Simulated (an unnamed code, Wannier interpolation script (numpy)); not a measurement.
# Pt: cost and accuracy of the Hall conductivities

Cheaper and tighter settings are run for Pt. Which results move, and what do they cost?

Program: the unnamed code. Level of theory: PBE, plane waves, spinors with spin–orbit coupling; Wannier interpolation. Results are calculated unless marked as measured.

Report form: the programs' logs are mostly left out.

**1. The structure**

The structure is cubic, space group Fm-3m (No. 225). Conventional cell: a = 3.922 Å, b = 3.922 Å, c = 3.922 Å, α = 90.00°, β = 90.00°, γ = 90.00°. Nearest to Pt lie 12 Pt at 2.77 Å.

The cell is taken from the Crystallography Open Database. 

**2. Self-consistent run, the unnamed code**

Without spin–orbit coupling the spin Hall conductivity of a non-magnetic crystal vanishes, so the run uses two-component states. It also sets the energy scale for the windows of the Wannier step. A path through the zone is solved too, as a test for the model.

Input file input.yaml:

```yaml
crystal:
  lattice:
    - [0.0, 1.9609, 1.9609]
    - [1.9609, 0.0, 1.9609]
    - [1.9609, 1.9609, 0.0]
  atoms:
    - { symbol: Pt, position: [0.0, 0.0, 0.0] }
kpoints:
  mp_grid: { grid: [7, 7, 7] }
  band_path:
    path:
      - [0.0, 0.0, 0.0]
      - [0.5, 0.0, 0.5]
      - [0.625, 0.25, 0.625]
      - [0.375, 0.375, 0.75]
      - [0.0, 0.0, 0.0]
      - [0.5, 0.5, 0.5]
    npoints: 15
scf:
  occupations: { method: fermi_dirac, width: 0.05 }
  n_extra_bands: 10
  max_iter: 120
hamiltonian:
  xc: pbe
magnetization:
  noncollinear: true
  spin_orbit: true
output:
  write_bands: true
  eigenvalues: true
checkpoint:
  write: ck
```

Started as:

```bash
$ dft run input.yaml --threads 2 --pin off --max-ram 5120MiB --backend cpu --events-out ev --progress --plain --runs-dir out
```

Run time: 2.6 s. Hardware: 2 threads of Arm Neoverse V2, shared host; peak memory 0.28 GiB.

This step gave:

```
Fermi energy : 23.57 eV
```

The run, held to time reversal, converged; its Fermi energy lies at 23.57 eV on this program's zero.

**3. The Wannier set**

Hall sums need up to millions of k-points, far too many to solve directly. Wannier functions carry the Hamiltonian from a coarse mesh to any point. States in the frozen window are kept exactly on the mesh, and the wide outer window gives the s and p orbitals states to project on.

Trial orbitals: Pt 6s, Pt 6p and Pt 5d (18 spinor functions). The windows are counted from the Fermi energy of the run before: outer to 40.8 eV above it, frozen to 2.0 eV.

input.yaml, the sections that differ from step 2:

```yaml
kpoints:
  mp_grid: { grid: [7, 7, 7] }
checkpoint:
  read: ck
output:
  wannier:
    kmesh: [5, 5, 5]
    projections:
      - { species: Pt, l: s, shell: 6 }
      - { species: Pt, l: p, shell: 6 }
      - { species: Pt, l: d, shell: 5 }
    seedname: w
    disentanglement: { window: [13.05, 64.33], frozen_window: [13.05, 25.57] }
# crystal, scf, hamiltonian, magnetization: as in step 2
```

Elapsed: 5.1 s, on 2 threads; peak memory 0.43 GiB; 9.1 s of CPU time.

The run wrote the overlaps, projections and energies for the next step.

**4. Sums over the zone**

Now the model is summed over the zone. Several meshes show the convergence; the finer ones use the symmetry of the state to skip equivalent points.

A script picks the subspace from the projections, lowers the spread by a short descent, and takes spin and orbital operators from the orthonormalised projections. Pairs of states closer than 0.02 eV are damped in the spin and orbital sums (the key broadening serves the optics alone). Meshes are rounded to multiples of the Wannier mesh, and the results are averaged over the point group, which imposes its zeros and equalities. The tops of the windows are set anew from the energies on the Wannier mesh. The key l_leaves_out drops the listed p shells from the orbital operator. 

Input file berry.in:

```
seed = w
model = projections
fermi_energy = 23.57463
temperature = 100
threads = 2
electrons = 10
meshes = 35 35 35  75 75 75  110 110 110
reduce_mesh = true
outer_window = 13.05 63.50
frozen_window = 13.05 25.57
subspace_iterations = 15
spread_steps = 150
start = atomic
l_leaves_out = 2  # p shells of the metals
broadening = 0.1
bands_file = bands.tsv
path = 0 0 0  0.5 0 0.5  0.625 0.25 0.625  0.375 0.375 0.75  0 0 0  0.5 0.5 0.5
check_window = 1.5
```

Started as:

```bash
$ python berry.py berry.in
```

The job ended after 29 s (2 threads; peak memory 0.2 GiB).

Counting electrons on the dense mesh moves the Fermi energy by -64 meV from the typed one; the mesh and smearing of the self-consistent run and the miss of the model all enter. All sums of the script use the moved value.

The model follows the run's bands within 1.5 eV of the Fermi energy to 34 meV r.m.s. and 398 meV at worst, inside the 50 and 400 meV that were set as limits.

On the meshes from coarse to fine the spin Hall component z:xy at 100 K reads 2242, 2246 and 2244 (hbar/e) S/cm. The last step changes it by under 1 %, so at the Fermi energy the sum has settled for this model.

T = 100 K, mesh [110, 110, 110]. Spin Hall conductivity, z:xy = x:yz = y:zx against shift of the Fermi energy, zero at the neutral filling:

| shift of the Fermi energy (eV) | spin Hall conductivity, z:xy = x:yz = y:zx ((hbar/e) S/cm) |
| --- | --- |
| -1.50 | -509 |
| -1.40 | -275 |
| -1.35 | -210 |
| -1.25 | -97.8 |
| -1.20 | -42.5 |
| -1.10 | 77 |
| -1.00 | 200 |
| -0.95 | 273 |
| -0.85 | 391 |
| -0.75 | 489 |
| -0.70 | 550 |
| -0.60 | 695 |
| -0.55 | 758 |
| -0.45 | 904 |
| -0.35 | 1108 |
| -0.30 | 1257 |
| -0.20 | 1644 |
| -0.10 | 2003 |
| -0.05 | 2144 |
| 0.00 | 2244 |
| 0.05 | 2262 |
| 0.10 | 2248 |
| 0.20 | 2145 |
| 0.30 | 1999 |
| 0.35 | 1924 |
| 0.45 | 1743 |
| 0.55 | 1554 |
| 0.60 | 1471 |
| 0.70 | 1297 |
| 0.75 | 1206 |
| 0.85 | 1048 |
| 0.95 | 925 |
| 1.00 | 873 |
| 1.10 | 798 |
| 1.20 | 731 |
| 1.25 | 704 |
| 1.35 | 650 |
| 1.40 | 628 |
| 1.50 | 581 |

**5. SCF on spinors, the unnamed code**

The chain is run anew with the self-consistent mesh, the Wannier mesh and the top of the frozen window raised together, so their effects aren't told apart.

input.yaml, the sections that differ from step 3:

```yaml
kpoints:
  mp_grid: { grid: [9, 9, 9] }
  band_path:
    path:
      - [0.0, 0.0, 0.0]
      - [0.5, 0.0, 0.5]
      - [0.625, 0.25, 0.625]
      - [0.375, 0.375, 0.75]
      - [0.0, 0.0, 0.0]
      - [0.5, 0.5, 0.5]
    npoints: 15
output:
  write_bands: true
  eigenvalues: true
checkpoint:
  write: ck
# crystal, scf, hamiltonian, magnetization: as in step 3
```

Started as:

```bash
$ dft run input.yaml --threads 2 --pin off --max-ram 5120MiB --backend cpu --events-out ev --progress --plain --runs-dir out
```

Elapsed: 2.5 s, on 2 threads; peak memory 0.3 GiB; 4.9 s of CPU time.

Read from the output:

```
Fermi energy : 23.47 eV
```

The run, held to time reversal, converged; its Fermi energy lies at 23.47 eV on this program's zero.

Against the run before, the free energy moves by -31 meV an atom.

**6. Wannier functions**

The Wannier step is made anew for this run.

Trial orbitals: Pt 6s, Pt 6p and Pt 5d (18 spinor functions). The windows are counted from the Fermi energy of the run before: outer to 40.8 eV above it, frozen to 3.0 eV.

input.yaml, the sections that differ from step 5:

```yaml
kpoints:
  mp_grid: { grid: [9, 9, 9] }
checkpoint:
  read: ck
output:
  wannier:
    kmesh: [6, 6, 6]
    projections:
      - { species: Pt, l: s, shell: 6 }
      - { species: Pt, l: p, shell: 6 }
      - { species: Pt, l: d, shell: 5 }
    seedname: w
    disentanglement: { window: [13.05, 64.23], frozen_window: [13.05, 26.47] }
# crystal, scf, hamiltonian, magnetization: as in step 5
```

Elapsed: 8.3 s, on 2 threads; peak memory 0.56 GiB.

The run wrote the overlaps, projections and energies for the next step.

**7. Sums over the zone**

The script again builds its own model from the overlaps and sums it.

Input file berry.in:

```
seed = w
model = projections
fermi_energy = 23.47424
temperature = 100
threads = 2
electrons = 10
meshes = 36 36 36  72 72 72  108 108 108
reduce_mesh = true
outer_window = 13.05 62.47
frozen_window = 13.05 26.47
subspace_iterations = 15
spread_steps = 150
start = atomic
l_leaves_out = 2  # p shells of the metals
broadening = 0.05
bands_file = bands.tsv
path = 0 0 0  0.5 0 0.5  0.625 0.25 0.625  0.375 0.375 0.75  0 0 0  0.5 0.5 0.5
check_window = 1.5
```

Started as:

```bash
$ python berry.py berry.in
```

Run time: 35 s. Hardware: 2 threads; peak memory 0.31 GiB.

Counting electrons on the dense mesh moves the Fermi energy by +24 meV from the typed one; the mesh and smearing of the self-consistent run and the miss of the model all enter. All sums of the script use the moved value.

The model follows the run's bands within 1.5 eV of the Fermi energy to 13 meV r.m.s. and 84 meV at worst, inside the 50 and 400 meV that were set as limits.

On the meshes from coarse to fine the spin Hall component z:xy at 100 K reads 2220, 2218 and 2214 (hbar/e) S/cm. The last step changes it by under 1 %, so at the Fermi energy the sum has settled for this model.

**8. The state with spin–orbit coupling, the unnamed code**

input.yaml, the sections that differ from step 6:

```yaml
kpoints:
  mp_grid: { grid: [12, 12, 12] }
  band_path:
    path:
      - [0.0, 0.0, 0.0]
      - [0.5, 0.0, 0.5]
      - [0.625, 0.25, 0.625]
      - [0.375, 0.375, 0.75]
      - [0.0, 0.0, 0.0]
      - [0.5, 0.5, 0.5]
    npoints: 15
output:
  write_bands: true
  eigenvalues: true
checkpoint:
  write: ck
# crystal, scf, hamiltonian, magnetization: as in step 6
```

Started as:

```bash
$ dft run input.yaml --threads 2 --pin off --max-ram 5120MiB --backend cpu --events-out ev --progress --plain --runs-dir out
```

Run time: 3.8 s. Hardware: 2 threads; peak memory 0.33 GiB; 7.2 s of CPU time.

Numbers from this step:

```yaml
fermi_energy: 23.50 eV
```

The run, held to time reversal, converged; its Fermi energy lies at 23.50 eV on this program's zero.

Against the run before, the free energy moves by 9.7 meV an atom.

**9. Wannier functions**

Trial orbitals: Pt 6s, Pt 6p and Pt 5d (18 spinor functions). The windows are counted from the Fermi energy of the run before: outer to 40.8 eV above it, frozen to 4.0 eV.

input.yaml, the sections that differ from step 8:

```yaml
kpoints:
  mp_grid: { grid: [12, 12, 12] }
checkpoint:
  read: ck
output:
  wannier:
    kmesh: [7, 7, 7]
    projections:
      - { species: Pt, l: s, shell: 6 }
      - { species: Pt, l: p, shell: 6 }
      - { species: Pt, l: d, shell: 5 }
    seedname: w
    disentanglement: { window: [13.05, 64.26], frozen_window: [13.05, 27.5] }
# crystal, scf, hamiltonian, magnetization: as in step 8
```

It took 12 s on 2 threads; peak memory 0.73 GiB; 21 s of CPU time.

The run wrote the overlaps, projections and energies for the next step.

**10. Sums over the zone**

Input file berry.in:

```
seed = w
model = projections
fermi_energy = 23.49747
temperature = 100
threads = 2
electrons = 10
meshes = 35 35 35  77 77 77  112 112 112
reduce_mesh = true
outer_window = 13.05 63.71
frozen_window = 13.05 27.50
subspace_iterations = 15
spread_steps = 150
start = atomic
broadening = 0.1
bands_file = bands.tsv
path = 0 0 0  0.5 0 0.5  0.625 0.25 0.625  0.375 0.375 0.75  0 0 0  0.5 0.5 0.5
check_window = 1.5
```

Started as:

```bash
$ python berry.py berry.in
```

Wall time 39 s (2 threads); peak memory 0.45 GiB; 70 s of CPU time.

The model follows the run's bands within 1.5 eV of the Fermi energy to 14 meV r.m.s. and 104 meV at worst, inside the 50 and 400 meV that were set as limits.

On the meshes from coarse to fine the spin Hall component z:xy at 100 K reads 2196, 2193 and 2195 (hbar/e) S/cm. The last step changes it by under 1 %, so at the Fermi energy the sum has settled for this model.

**11. The runs together**

| run | spin Hall conductivity ((hbar/e) S/cm) | miss along the path near the Fermi energy, r.m.s. (eV) | core-minutes |
| --- | --- | --- | --- |
| 420 eV, SCF 7×7×7, Wannier 5×5×5 | 2244 | 0.0342 | 1.2 |
| 420 eV, SCF 9×9×9, Wannier 6×6×6 | 2214 | 0.0127 | 1.5 |
| 420 eV, SCF 12×12×12, Wannier 7×7×7 | 2195 | 0.0140 | 1.8 |

The runs together, line z:xy. The spin Hall conductivity, z:xy by shift of the Fermi energy, zero at the neutral filling; values in (hbar/e) S/cm:

| shift of the Fermi energy (eV) | 420 eV, SCF 7×7×7, Wannier 5×5×5 | 420 eV, SCF 9×9×9, Wannier 6×6×6 | 420 eV, SCF 12×12×12, Wannier 7×7×7 |
| --- | --- | --- | --- |
| -1.50 | -509 | -422 | -409 |
| -1.40 | -275 | -222 | -195 |
| -1.35 | -210 | -160 | -131 |
| -1.25 | -97.8 | -49.3 | -16.8 |
| -1.20 | -42.5 | 6.1 | 41.3 |
| -1.10 | 77 | 128 | 165 |
| -1.00 | 200 | 258 | 290 |
| -0.95 | 273 | 320 | 334 |
| -0.85 | 391 | 399 | 430 |
| -0.75 | 489 | 526 | 555 |
| -0.70 | 550 | 587 | 623 |
| -0.60 | 695 | 727 | 744 |
| -0.55 | 758 | 801 | 810 |
| -0.45 | 904 | 939 | 951 |
| -0.35 | 1108 | 1129 | 1130 |
| -0.30 | 1257 | 1255 | 1248 |
| -0.20 | 1644 | 1623 | 1610 |
| -0.10 | 2003 | 1987 | 1966 |
| -0.05 | 2144 | 2134 | 2113 |
| 0.00 | 2244 | 2214 | 2195 |
| 0.05 | 2262 | 2227 | 2216 |
| 0.10 | 2248 | 2205 | 2194 |
| 0.20 | 2145 | 2106 | 2099 |
| 0.30 | 1999 | 1964 | 1963 |
| 0.35 | 1924 | 1875 | 1890 |
| 0.45 | 1743 | 1705 | 1714 |
| 0.55 | 1554 | 1530 | 1544 |
| 0.60 | 1471 | 1444 | 1469 |
| 0.70 | 1297 | 1287 | 1315 |
| 0.75 | 1206 | 1221 | 1241 |
| 0.85 | 1048 | 1036 | 1144 |
| 0.95 | 925 | 921 | 941 |
| 1.00 | 873 | 868 | 899 |
| 1.10 | 798 | 788 | 811 |
| 1.20 | 731 | 730 | 748 |
| 1.25 | 704 | 699 | 720 |
| 1.35 | 650 | 651 | 668 |
| 1.40 | 628 | 629 | 645 |
| 1.50 | 581 | 589 | 602 |

**12. Outcome**

```yaml
spin_hall_conductivity_z_xy_420_ev_scf_7x7x7_wannier_5x5x5: 2244 (hbar/e) S/cm
spin_hall_conductivity_z_xy_420_ev_scf_9x9x9_wannier_6x6x6: 2214 (hbar/e) S/cm
spin_hall_conductivity_z_xy_420_ev_scf_12x12x12_wannier_7x7x7: 2195 (hbar/e) S/cm
```

**Reading.** From the first to the last of the runs compared the spin Hall conductivity goes from 2244 to 2195 (hbar/e) S/cm, at 1.5 times the cost; the last two runs agree within 1 %. The key l_leaves_out is set in some of the runs alone, so the orbital Hall values in their logs rest on different operators. Only the intrinsic part is computed; wherever there are carriers, scattering adds side-jump and skew parts of either sign.

[Logs and program files are shortened in this print: banners, set-up blocks, solver, clock and traceback lines can be left out without a mark of their own.]

[Logs are printed without paths, hosts, clocks, repeated set-up lines and the standing remarks that a program may print on its own settings, such as how far it seeks lower states.]

[Hosts, paths, dates, database ids (printed as entryN), source tags and the programs' standing remarks are cut or masked in the printed files.]

[Where a cell is said to come from a database of computed structures, the database is the Materials Project.]

[Lattice constants of own cells that a recipe calls measured were typed without a cited source.]
